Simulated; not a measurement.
# P_i (4-fold void) (0) in a 72-atom cell of ZnP2O6 (C2/c)

Wanted: the geometry of P_i (4-fold void) at charge 0 in ZnP2O6 (C2/c), and the states that it brings. We take a cell of 72 host atoms with 1 P put in.

Calculated with an electronic-structure code; plane-wave PAW DFT, PBEsol; relaxation and single points of a defect supercell.

## Step 1: The starting structure

The cell holds 73 atoms: 8 Zn, 17 P and 48 O. Its edges and angles: a = 10.196 Å, b = 9.464 Å, c = 13.214 Å, α = 50.2°, β = 61.9°, γ = 84.4°. It derives from ZnP2O6 (space group C2/c). Nearest the centre at fractional (0.968, 0.282, 0.218): P73 at 0.00 Å, O59 at 2.28 Å, O63 at 2.28 Å, O37 at 2.29 Å, O35 at 2.29 Å, O41 at 2.57 Å, O47 at 2.57 Å, P19 at 2.82 Å.

The host's dielectric constants go in as inputs: (2.92, 3.00, 2.95) for the electrons alone, principal values (6.01, 7.97, 7.97) with the ions, from a response run on this crystal (DFPT, PBEsol) at that run's own cell.

The cell's shortest repeat is 9.5 Å.

Spin is on, and the cell's moment is fixed at 1 μB.

## Step 2: Geometry, PBEsol

Random displacements of about 0.05 Å break the site symmetry at the start, so that the relaxation can reach a distorted minimum if there is one. Forces are taken at one point at (¼, ¼, ¼). The electron count is odd, so at least one spin is unpaired; this run locks the moment at 1 μB.

Input file q0_M1.relax/input.yaml:

```yaml
crystal:
  lattice:
    - [-1.57311874, 8.8895514, 4.73855652]
    - [8.20324935, 0.0, 4.72032161]
    - [9.77636809, 8.8895514, -0.01823491]
  atoms:
    - { symbol: Zn, position: [0.18413438, 0.06586562, 0.43413438] }
    - { symbol: Zn, position: [0.18413438, 0.06586562, 0.93413438] }
    - { symbol: Zn, position: [0.68413438, 0.56586562, 0.43413438] }
    - { symbol: Zn, position: [0.68413438, 0.56586562, 0.93413438] }
    - { symbol: Zn, position: [0.31586562, 0.43413438, 0.06586562] }
    - { symbol: Zn, position: [0.31586562, 0.43413438, 0.56586562] }
    - { symbol: Zn, position: [0.81586562, 0.93413438, 0.06586562] }
    - { symbol: Zn, position: [0.81586562, 0.93413438, 0.56586562] }
    - { symbol: P, position: [0.21996011, 0.02428815, 0.18996191] }
    - { symbol: P, position: [0.21996011, 0.02428815, 0.68996191] }
    - { symbol: P, position: [0.71996011, 0.52428815, 0.18996191] }
    - { symbol: P, position: [0.71996011, 0.52428815, 0.68996191] }
    - { symbol: P, position: [0.43996191, 0.81578983, 0.46996011] }
    - { symbol: P, position: [0.43996191, 0.81578983, 0.96996011] }
    - { symbol: P, position: [0.93996191, 0.31578983, 0.46996011] }
    - { symbol: P, position: [0.93996191, 0.31578983, 0.96996011] }
    - { symbol: P, position: [0.28003989, 0.47571185, 0.31003809] }
    - { symbol: P, position: [0.28003989, 0.47571185, 0.81003809] }
    - { symbol: P, position: [0.78003989, 0.97571185, 0.31003809] }
    - { symbol: P, position: [0.78003989, 0.97571185, 0.81003809] }
    - { symbol: P, position: [0.06003809, 0.68421017, 0.03003989] }
    - { symbol: P, position: [0.06003809, 0.68421017, 0.53003989] }
    - { symbol: P, position: [0.56003809, 0.18421017, 0.03003989] }
    - { symbol: P, position: [0.56003809, 0.18421017, 0.53003989] }
    - { symbol: O, position: [0.14922366, 0.04332041, 0.10707652] }
    - { symbol: O, position: [0.14922366, 0.04332041, 0.60707652] }
    - { symbol: O, position: [0.64922366, 0.54332041, 0.10707652] }
    - { symbol: O, position: [0.64922366, 0.54332041, 0.60707652] }
    - { symbol: O, position: [0.35707652, 0.9503794, 0.39922366] }
    - { symbol: O, position: [0.35707652, 0.9503794, 0.89922366] }
    - { symbol: O, position: [0.85707652, 0.4503794, 0.39922366] }
    - { symbol: O, position: [0.85707652, 0.4503794, 0.89922366] }
    - { symbol: O, position: [0.35077634, 0.45667959, 0.39292348] }
    - { symbol: O, position: [0.35077634, 0.45667959, 0.89292348] }
    - { symbol: O, position: [0.85077634, 0.95667959, 0.39292348] }
    - { symbol: O, position: [0.85077634, 0.95667959, 0.89292348] }
    - { symbol: O, position: [0.14292348, 0.5496206, 0.10077634] }
    - { symbol: O, position: [0.14292348, 0.5496206, 0.60077634] }
    - { symbol: O, position: [0.64292348, 0.0496206, 0.10077634] }
    - { symbol: O, position: [0.64292348, 0.0496206, 0.60077634] }
    - { symbol: O, position: [0.19737733, 0.1471282, 0.22947686] }
    - { symbol: O, position: [0.19737733, 0.1471282, 0.72947686] }
    - { symbol: O, position: [0.69737733, 0.6471282, 0.22947686] }
    - { symbol: O, position: [0.69737733, 0.6471282, 0.72947686] }
    - { symbol: O, position: [0.47947686, 0.67601761, 0.44737733] }
    - { symbol: O, position: [0.47947686, 0.67601761, 0.94737733] }
    - { symbol: O, position: [0.97947686, 0.17601761, 0.44737733] }
    - { symbol: O, position: [0.97947686, 0.17601761, 0.94737733] }
    - { symbol: O, position: [0.09663667, 0.44198597, 0.40989305] }
    - { symbol: O, position: [0.09663667, 0.44198597, 0.90989305] }
    - { symbol: O, position: [0.59663667, 0.94198597, 0.40989305] }
    - { symbol: O, position: [0.59663667, 0.94198597, 0.90989305] }
    - { symbol: O, position: [0.15989305, 0.80148431, 0.34663667] }
    - { symbol: O, position: [0.15989305, 0.80148431, 0.84663667] }
    - { symbol: O, position: [0.65989305, 0.30148431, 0.34663667] }
    - { symbol: O, position: [0.65989305, 0.30148431, 0.84663667] }
    - { symbol: O, position: [0.40336333, 0.05801403, 0.09010695] }
    - { symbol: O, position: [0.40336333, 0.05801403, 0.59010695] }
    - { symbol: O, position: [0.90336333, 0.55801403, 0.09010695] }
    - { symbol: O, position: [0.90336333, 0.55801403, 0.59010695] }
    - { symbol: O, position: [0.34010695, 0.69851569, 0.15336333] }
    - { symbol: O, position: [0.34010695, 0.69851569, 0.65336333] }
    - { symbol: O, position: [0.84010695, 0.19851569, 0.15336333] }
    - { symbol: O, position: [0.84010695, 0.19851569, 0.65336333] }
    - { symbol: O, position: [0.02052314, 0.82398239, 0.05262267] }
    - { symbol: O, position: [0.02052314, 0.82398239, 0.55262267] }
    - { symbol: O, position: [0.52052314, 0.32398239, 0.05262267] }
    - { symbol: O, position: [0.52052314, 0.32398239, 0.55262267] }
    - { symbol: O, position: [0.30262267, 0.3528718, 0.27052314] }
    - { symbol: O, position: [0.30262267, 0.3528718, 0.77052314] }
    - { symbol: O, position: [0.80262267, 0.8528718, 0.27052314] }
    - { symbol: O, position: [0.80262267, 0.8528718, 0.77052314] }
    - { symbol: P, position: [0.968488, 0.281512, 0.218488] }
  host:
    repeats: [1, 1, 1]
    atoms:
      - { symbol: Zn, position: [0.18413438, 0.06586562, 0.43413438] }
      - { symbol: Zn, position: [0.18413438, 0.06586562, 0.93413438] }
      # ... 70 more atoms of the perfect host
basis:
  ecutwfc: 420
  xc_grid: 2
hamiltonian:
  xc: pbesol
kpoints:
  mp_grid: { grid: [1, 1, 1], shift: [0.25, 0.25, 0.25] }
magnetization:
  spin_polarized: true
  initial_magnetization: 1
  spin_locking: { lock_magnetization: hard }
scf:
  occupations: { method: fixed }
  max_iter: 60
output:
  forces: true
  charged_corrections:
    epsilon: [2.92, 3.0, 2.95]
    static_epsilon: [[6.07, 0.0, -0.33], [0.0, 7.97, 0.0], [-0.33, 0.0, 7.91]]
    defect_position: [0.968488, 0.281512, 0.218488]
relax:
  f_tol: 0.02
  max_steps: 80
  random_displacement: { amplitude: 0.05, seed: 4563 }
checkpoint:
  write: "../q0_M1.relax.run"
  compress: false
  write_wavefunctions: true
  write_every: 100000
```

On the command line:

```console
> dft run input.yaml --threads 4 --pin off --max-ram 7536MiB --backend cpu --events-out ev --progress --plain --runs-dir out
```

Numbers of over 12 decimals in the logs are rounded to 6 here.

What it wrote:

```text
[... repeated set-up lines and file paths are left out, and long positions are rounded to six places ...]
Engine: dft, aarch64-unknown-linux-gnu
Pseudopotentials: kind: paw
Pseudopotential: Zn, paw, valence charge 12, recommended cutoff 420 eV (normal), Zn.paw
Pseudopotential: P, paw, valence charge 5, recommended cutoff 420 eV (normal), P.paw
Pseudopotential: O, paw, valence charge 6, recommended cutoff 420 eV (normal), O.paw
Functional definition: PBEsol
  exchange = pbesol_x
  correlation = pbesol_c
Crystal: 73 atoms, lattice volume = 823.122 Å³
Basis set: ecut = 420 eV, 16069 PW (Γ), exchange–correlation on 144×128×180 points (8 copies of the dense FFT grid, shifted against one another)
Bands: 308, of which v1, the nominal top of the filled ones, is band 235 counted from 1 (234 counted from 0)
Symmetry: 1 space group operations
k-points: 1
Non-local potential: Zn, projectors of the file, l = 0: 2, l = 1: 2, l = 2: 3, l = 3: 1
Non-local potential: P, projectors of the file, l = 0: 2, l = 1: 2, l = 2: 2
Non-local potential: O, projectors of the file, l = 0: 2, l = 1: 2, l = 2: 1
PAW form: soft (Blöchl's): semilocal exchange-correlation on the pseudo side does not see the compensation charge
PAW frozen core: Zn, regenerated for the run's functional, and the local potential with it (the file was generated under x = pbe(κ = 0.804, μ = 0.219515), c = pbe(β = 0.066725))
PAW frozen core: P, regenerated for the run's functional, and the local potential with it (the file was generated under x = pbe(κ = 0.804, μ = 0.219515), c = pbe(β = 0.066725))
PAW frozen core: O, regenerated for the run's functional, and the local potential with it (the file was generated under x = pbe(κ = 0.804, μ = 0.219515), c = pbe(β = 0.066725))
PAW one-centre angular grid: Zn, 590 points (default); XC on 64 Gauss nodes
PAW one-centre angular grid: P, 110 points (default); XC on 64 Gauss nodes
PAW one-centre angular grid: O, 110 points (default); XC on 64 Gauss nodes
Initial density: superposition of atomic densities (chi_scale 0.1, normalization cell, long waves kept (reshape's long-wave potential 0.62 eV rms))
Starting moments: Σ|m| = 1 μB on 73 of 73 sites
Initial wavefunctions: pseudopotential atomic-orbital guess
Functional: x = pbesol(κ = 0.804, μ = 0.123457), c = pbesol(β = 0.046)
SCF iter   1: F=—  HF=-65807.752340 eV  |F-HF|=—  |Δ(HF+E_count)|=         —  Δρ=6.38e-2 (↑6.27e-2 ↓6.38e-2)  dr2=1.27e2  dr2_m=1.08e-1  M=1.000 μB ∫|m|=1.016 μB  β_m=0.30  ethr=3.10e-3  ⟨swp⟩=5.0  Hψ=2154  notcnv=0  defer=132
preconditioner: auto → Resta (q_TF=auto, 2.484 Å⁻¹)  ε∞=3.6  [insulator: Δε(μ)=0.225 eV  Ē_g=17.511 eV  n_scr=200 (ndim 8)  ℏωp=28.0 eV  f_vac=0.058  ε∞_Penn≈3.6]
spin=Collinear: Resta preconditioning applied to the charge; magnetization (m = ρ↑ − ρ↓) channel mixes plain (no charge-response kernel on spin).
SCF iter   2: F=—  HF=-65778.876371 eV  |F-HF|=—  |Δ(HF+E_count)|=    2.89e1  Δρ=3.49e-2 (↑3.46e-2 ↓3.49e-2)  dr2=4.05e1  dr2_m=1.05e-1  M=1.000 μB ∫|m|=1.026 μB  β_m=0.45  ethr=3.10e-3  ⟨swp⟩=3.0  Hψ=1095  notcnv=0  defer=143
SCF iter   3: F=—  HF=-65766.818188 eV  |F-HF|=—  |Δ(HF+E_count)|=    1.21e1  Δρ=1.21e-2 (↑1.21e-2 ↓1.20e-2)  dr2=4.31e0  dr2_m=1.58e-2  M=1.000 μB ∫|m|=1.033 μB  β_m=0.56  ethr=3.10e-3  ⟨swp⟩=3.5  Hψ=1295  notcnv=0  defer=142
SCF iter   4: F=—  HF=-65765.761743 eV  |F-HF|=—  |Δ(HF+E_count)|=    1.06e0  Δρ=6.03e-3 (↑6.03e-3 ↓3.87e-3)  dr2=9.84e-1  dr2_m=3.80e-2  M=1.000 μB ∫|m|=1.059 μB  β_m=0.54  ethr=9.20e-4  ⟨swp⟩=3.0  Hψ=880  notcnv=0  defer=142
SCF iter   5: F=—  HF=-65765.673942 eV  |F-HF|=—  |Δ(HF+E_count)|=   8.78e-2  Δρ=2.64e-3 (↑2.64e-3 ↓1.91e-3)  dr2=1.70e-1  dr2_m=7.46e-3  M=1.000 μB ∫|m|=1.064 μB  β_m=0.77  ethr=2.10e-4  ⟨swp⟩=5.5  Hψ=904  notcnv=0  defer=143
SCF iter   6: F=—  HF=-65765.716043 eV  |F-HF|=—  |Δ(HF+E_count)|=   4.21e-2  Δρ=2.07e-3 (↑2.07e-3 ↓1.48e-3)  dr2=1.08e-1  dr2_m=4.45e-3  M=1.000 μB ∫|m|=1.061 μB  β_m=0.64  ethr=3.63e-5  ⟨swp⟩=4.5  Hψ=1016  notcnv=0  defer=143
SCF iter   7: F=—  HF=-65765.701112 eV  |F-HF|=—  |Δ(HF+E_count)|=   1.49e-2  Δρ=7.07e-4 (↑7.07e-4 ↓2.96e-4)  dr2=1.33e-2  dr2_m=7.89e-4  M=1.000 μB ∫|m|=1.063 μB  β_m=0.75  ethr=2.29e-5  ⟨swp⟩=4.0  Hψ=903  notcnv=0  defer=143
SCF iter   8: F=—  HF=-65765.702812 eV  |F-HF|=—  |Δ(HF+E_count)|=   1.70e-3  Δρ=3.95e-4 (↑3.95e-4 ↓1.74e-4)  dr2=4.37e-3  dr2_m=2.39e-4  M=1.000 μB ∫|m|=1.066 μB  β_m=0.73  ethr=2.84e-6  ⟨swp⟩=4.5  Hψ=804  notcnv=0  defer=143
SCF iter   9: F=—  HF=-65765.702913 eV  |F-HF|=—  |Δ(HF+E_count)|=   1.01e-4  Δρ=1.47e-4 (↑1.47e-4 ↓7.65e-5)  dr2=6.26e-4  dr2_m=3.50e-5  M=1.000 μB ∫|m|=1.066 μB  β_m=0.71  ethr=9.31e-7  ⟨swp⟩=2.5  Hψ=810  notcnv=0  defer=143
SCF iter  10: F=—  HF=-65765.703053 eV  |F-HF|=—  |Δ(HF+E_count)|=   1.40e-4  Δρ=8.42e-5 (↑8.42e-5 ↓5.12e-5)  dr2=1.77e-4  dr2_m=1.09e-5  M=1.000 μB ∫|m|=1.067 μB  β_m=0.66  ethr=1.34e-7  ⟨swp⟩=3.0  Hψ=858  notcnv=0  defer=143
SCF iter  11: F=—  HF=-65765.703080 eV  |F-HF|=—  |Δ(HF+E_count)|=   2.70e-5  Δρ=3.22e-5 (↑3.22e-5 ↓2.35e-5)  dr2=2.40e-5  dr2_m=2.71e-6  M=1.000 μB ∫|m|=1.068 μB  β_m=0.64  ethr=3.77e-8  ⟨swp⟩=2.5  Hψ=770  notcnv=0  defer=143
SCF iter  12: F=—  HF=-65765.703093 eV  |F-HF|=—  |Δ(HF+E_count)|=   1.29e-5  Δρ=1.40e-5 (↑1.40e-5 ↓1.33e-5)  dr2=1.75e-6  dr2_m=1.08e-6  M=1.000 μB ∫|m|=1.069 μB  β_m=0.73  ethr=2.13e-9  ⟨swp⟩=5.0  Hψ=1792  notcnv=0
SCF iter  13: F=—  HF=-65765.703100 eV  |F-HF|=—  |Δ(HF+E_count)|=   6.71e-6  Δρ=9.52e-6 (↑9.52e-6 ↓9.07e-6)  dr2=5.78e-7  dr2_m=5.52e-7  M=1.000 μB ∫|m|=1.069 μB  β_m=0.85  ethr=3.72e-10  ⟨swp⟩=5.0  Hψ=1459  notcnv=0
SCF iter  14: F=—  HF=-65765.703103 eV  |F-HF|=—  |Δ(HF+E_count)|=   2.82e-6  Δρ=6.95e-6 (↑6.66e-6 ↓6.95e-6)  dr2=4.84e-7  dr2_m=1.80e-7  M=1.000 μB ∫|m|=1.070 μB  β_m=0.74  ethr=1.23e-10  ⟨swp⟩=5.0  Hψ=1477  notcnv=0
SCF iter  15: F=—  HF=-65765.703103 eV  |F-HF|=—  |Δ(HF+E_count)|=   3.48e-7  Δρ=3.74e-6 (↑3.74e-6 ↓3.66e-6)  dr2=8.18e-8  dr2_m=8.23e-8  M=1.000 μB ∫|m|=1.070 μB  β_m=0.87  ethr=1.03e-10  ⟨swp⟩=4.0  Hψ=1445  notcnv=0
SCF iter  16: F=-65765.703103 eV  HF=-65765.703103 eV  |F-HF|=6.50e-8  |Δ(HF+E_count)|=   5.27e-7  Δρ=2.59e-6 (↑2.56e-6 ↓2.59e-6)  dr2=1.14e-7  dr2_m=1.56e-8  M=1.000 μB ∫|m|=1.071 μB  ethr=1.74e-11  ⟨swp⟩=4.0  Hψ=1445  notcnv=0
SCF 1 converged in 16 iterations: F = -65765.703103 eV  dr2 = 1.14e-7
  greatest PAW one-centre occupation: 0.993 electrons in one spin orbital (limit 2), on the Zn atom at site 7 (counted from 0), in its partial waves of l = 2
[...]
relax step   4: F+E_penalty+E_count = -65769.78113194 eV  Δ(F+E_penalty+E_count) = -3.614e-1 eV  max|allowed force component| = 5.141e-1 eV/Å  Δτ_max = 0.2000 Å  (8 SCF iters, dr2 threshold 2.21e-5 eV, accepted)
relax step   5: F+E_penalty+E_count = -65769.94058770 eV  Δ(F+E_penalty+E_count) = -1.595e-1 eV  max|allowed force component| = 7.957e-1 eV/Å  Δτ_max = 0.1823 Å  (8 SCF iters, dr2 threshold 1.65e-5 eV, accepted)
relax step   6: F+E_penalty+E_count = -65770.17128360 eV  Δ(F+E_penalty+E_count) = -2.307e-1 eV  max|allowed force component| = 8.585e-1 eV/Å  Δτ_max = 0.1946 Å  (8 SCF iters, dr2 threshold 1.00e-4 eV, accepted)
relax step   7: F+E_penalty+E_count = -65770.43475680 eV  Δ(F+E_penalty+E_count) = -2.635e-1 eV  max|allowed force component| = 6.503e-1 eV/Å  Δτ_max = 0.2000 Å  (7 SCF iters, dr2 threshold 1.00e-4 eV, accepted)
relax step   8: F+E_penalty+E_count = -65770.66219949 eV  Δ(F+E_penalty+E_count) = -2.274e-1 eV  max|allowed force component| = 7.195e-1 eV/Å  Δτ_max = 0.1954 Å  (7 SCF iters, dr2 threshold 1.00e-4 eV, accepted)
relax step   9: F+E_penalty+E_count = -65770.82254529 eV  Δ(F+E_penalty+E_count) = -1.603e-1 eV  max|allowed force component| = 4.772e-1 eV/Å  Δτ_max = 0.1428 Å  (7 SCF iters, dr2 threshold 1.00e-4 eV, accepted)
relax step  10: F+E_penalty+E_count = -65770.93400954 eV  Δ(F+E_penalty+E_count) = -1.115e-1 eV  max|allowed force component| = 5.888e-1 eV/Å  Δτ_max = 0.2000 Å  (7 SCF iters, dr2 threshold 1.00e-4 eV, accepted)
relax step  11: F+E_penalty+E_count = -65770.94811636 eV  Δ(F+E_penalty+E_count) = -1.411e-2 eV  max|allowed force component| = 4.462e-1 eV/Å  Δτ_max = 0.0881 Å  (6 SCF iters, dr2 threshold 1.00e-4 eV, accepted)
relax step  12: F+E_penalty+E_count = -65770.94605421 eV  Δ(F+E_penalty+E_count) = +2.062e-3 eV  max|allowed force component| = 3.164e-1 eV/Å  Δτ_max = 0.2000 Å  (7 SCF iters, dr2 threshold 1.00e-4 eV, rejected (line search))
relax step  13: F+E_penalty+E_count = -65771.00323652 eV  Δ(F+E_penalty+E_count) = -5.512e-2 eV  max|allowed force component| = 1.463e-1 eV/Å  Δτ_max = 0.0887 Å  (10 SCF iters, accepted)
relax step  14: F+E_penalty+E_count = -65771.00872617 eV  Δ(F+E_penalty+E_count) = -5.490e-3 eV  max|allowed force component| = 1.098e-1 eV/Å  Δτ_max = 0.0362 Å  (7 SCF iters, dr2 threshold 2.30e-6 eV, accepted)
relax step  15: F+E_penalty+E_count = -65771.01156334 eV  Δ(F+E_penalty+E_count) = -2.837e-3 eV  max|allowed force component| = 4.708e-2 eV/Å  Δτ_max = 0.0099 Å  (6 SCF iters, dr2 threshold 1.30e-6 eV, accepted)
relax step  16: F+E_penalty+E_count = -65771.01183034 eV  Δ(F+E_penalty+E_count) = -2.670e-4 eV  max|allowed force component| = 1.355e-2 eV/Å  Δτ_max = 0.0033 Å  (5 SCF iters, dr2 threshold 4.08e-7 eV, accepted)
iter 1 solved again at ethr=5.51e-11 eV; its pass at ethr=3.10e-3 eV (dr2=2.59e-7 eV) is discarded
SCF iter   1: F=—  HF=-65771.011830 eV  |F-HF|=—  |Δ(HF+E_count)|=         —  Δρ=2.78e-6 (↑2.76e-6 ↓2.78e-6)  dr2=2.59e-7  dr2_m=8.66e-10  M=1.000 μB ∫|m|=1.075 μB  β_m=0.30  ethr=5.51e-11  ⟨swp⟩=1.0  Hψ=1392  notcnv=0  defer=143
SCF iter   2: F=—  HF=-65771.011830 eV  |F-HF|=—  |Δ(HF+E_count)|=   3.14e-8  Δρ=1.55e-6 (↑1.52e-6 ↓1.55e-6)  dr2=1.15e-7  dr2_m=5.59e-10  M=1.000 μB ∫|m|=1.075 μB  β_m=0.44  ethr=5.51e-11  ⟨swp⟩=2.0  Hψ=707  notcnv=0  defer=143
SCF iter   3: F=-65771.011830 eV  HF=-65771.011830 eV  |F-HF|=1.73e-9  |Δ(HF+E_count)|=   6.90e-9  Δρ=7.94e-7 (↑7.79e-7 ↓7.94e-7)  dr2=3.92e-8  dr2_m=1.68e-10  M=1.000 μB ∫|m|=1.075 μB  ethr=2.13e-11  ⟨swp⟩=4.0  Hψ=1233  notcnv=0
SCF 17 converged in 3 iterations: F = -65771.011830 eV  dr2 = 3.92e-8
relax step  17: F+E_penalty+E_count = -65771.01183045 eV  Δ(F+E_penalty+E_count) = -1.157e-7 eV  max|allowed force component| = 1.355e-2 eV/Å  Δτ_max = 0.0000 Å  (3 SCF iters, accepted)
NSCF: frozen V_eff on 1 k-points
the band table was solved once a step of the walk had ended and its energy, with any forces and stress, was formed, with the checks that follow a solve (2890 applications of the Hamiltonian). They found nothing against the state; [...]
SCF converged after 3 iterations
Magnetization: 1.0000 μB (235.0000 up, 234.0000 down)
Absolute magnetization: 1.0783 μB (∫|ρ↑−ρ↓|, with the PAW one-centre terms)
Spin contamination: 0.0039 ħ² per cell (⟨S²⟩ above its minimum at these occupations)
Per-site moments (μB) at R_I (Å): [(3.432508472571639e-5, 0.824794), (9.563317762005561e-6, 0.822223), (-1.2925472524281608e-6, 0.820539), [... 70 left out ...]
Free energy (F): -65771.011830 eV
Harris-Foulkes:  -65771.011830 eV  (|F-HF|=1.73e-9)
Internal energy: -65771.011830 eV  (E = F + TS)
E sigma→0 (E₀):  -65771.011830 eV
Fermi energy:    7.791309 (↑ 7.791309, ↓ 7.336633) eV
--- Per-component energies (eV) ---
  E_band       = -1024.406413
  E_kinetic    = 10885.268485
  E_local      = -37936.025085  (includes V_loc(G=0)·N_el)
  E_nonlocal   = 7840.244288
  E_hartree    = 14649.060524
  E_xc         = -5641.325780
  E_vxc        = -5968.593140  (∫ρ·V_xc dr)
  E_paw        = -31144.754751  (= ΣΔE_a)
  E_vpaw       = -5143.537175  (= ΣTr[D̂ρ^β])
  E_aug_tail   = 0.117146  (compensation charges beyond the density's cutoff)
  E_ewald      = -24432.452950
  E_core_change = 8.856292  (= ΣΔE_core)
  E_smearing   = -0.000000  (= −TS)
  E_closure    = -0.000000  (closes the sum)
  Σ components = -65771.011830   (vs F -65771.011830, Δ=0.00e0)
--- Forces (eV/Å), atoms counted from 1 ---
  atom   1  Zn     0.00379087    -0.00037402    -0.00072928
  atom   2  Zn    -0.00014650    -0.00473941    -0.00116894
  [... 16 atoms left out ...]
  atom  19  P      0.00640127    -0.00710633     0.00510768
  [... 1 atom left out ...]
  atom  21  P      0.01189247     0.00058580     0.00194756
  [... 13 atoms left out ...]
  atom  35  O     -0.00452898     0.00288610    -0.00047359
  [... 1 atom left out ...]
  atom  37  O     -0.00111572    -0.00260244     0.00104942
  [... 3 atoms left out ...]
  atom  41  O     -0.00090575    -0.00862963    -0.00418778
  [... 5 atoms left out ...]
  atom  47  O      0.00410243     0.00307629    -0.00168425
  [... 2 atoms left out ...]
  atom  50  O     -0.00114113     0.00059741    -0.00035111
  [... 8 atoms left out ...]
  atom  59  O     -0.00337116     0.00050281    -0.00051269
  [... 3 atoms left out ...]
  atom  63  O     -0.00263433    -0.00055669    -0.00059462
  [... 9 atoms left out ...]
  atom  73  P     -0.00601894     0.00625506     0.00492827
  max |Σ_I F_I| component: 9.08e-5 eV/Å
--- Band table (eV) ---
  k-point 0 ↑: bands = ["-17.2732", "-17.0649", "-16.9739", "-16.9063", [... 300 left out ...] "15.6678", "15.7789", "15.7929", "15.8954"]
  k-point 0 ↓: bands = ["-17.2650", "-17.0626", "-16.9702", "-16.9035", [... 300 left out ...] "15.6975", "15.7894", "15.8436", "15.9025"]
--- Relaxed structure (17 steps of the walk, 16 accepted, 0 SCFs on fresh bases) ---
  F+E_penalty+E_count = -65771.01183045 eV   max|allowed force component| = 1.355e-2 eV/Å
  atoms:
    - { symbol: Zn, position: [0.181494, 0.068851, 0.436973] }
    - { symbol: Zn, position: [0.184281, 0.066170, 0.934784] }
    [... 16 atoms left out ...]
    - { symbol: P, position: [0.773770, 0.976031, 0.286311] }
    [... 1 atom left out ...]
    - { symbol: P, position: [0.059336, 0.681192, 0.034016] }
    [... 13 atoms left out ...]
    - { symbol: O, position: [0.877205, 0.944607, 0.347088] }
    [... 1 atom left out ...]
    - { symbol: O, position: [0.148100, 0.555735, 0.101241] }
    [... 3 atoms left out ...]
    - { symbol: O, position: [0.218383, 0.147264, 0.223784] }
    [... 5 atoms left out ...]
    - { symbol: O, position: [1.002506, 0.205712, 0.439350] }
    [... 2 atoms left out ...]
    - { symbol: O, position: [0.091720, 0.440690, 0.910239] }
    [... 8 atoms left out ...]
    - { symbol: O, position: [0.903677, 0.548334, 0.098405] }
    [... 3 atoms left out ...]
    - { symbol: O, position: [0.822574, 0.199262, 0.140112] }
    [... 9 atoms left out ...]
    - { symbol: P, position: [0.915490, 0.130997, 0.343701] }
```

Elapsed: 7.5 min, on 4 threads of Arm Neoverse V1, shared host; peak memory 2.9 GiB.

(Part 1 of 2 ends here.)

[Logs are printed without paths, hosts, clocks, repeated set-up lines and the standing remarks that a program may print on its own settings, such as how far it seeks lower states.]

[Hosts, paths, dates, database ids (printed as entryN), source tags and the programs' standing remarks are cut or masked in the printed files.]

[A defect's name tells the site on which it was built; relaxed atoms can leave that site.]

[For some hosts the program warned that the k-mesh of the response run may be too coarse for force constants and the static dielectric constant; such warnings are not shown here.]
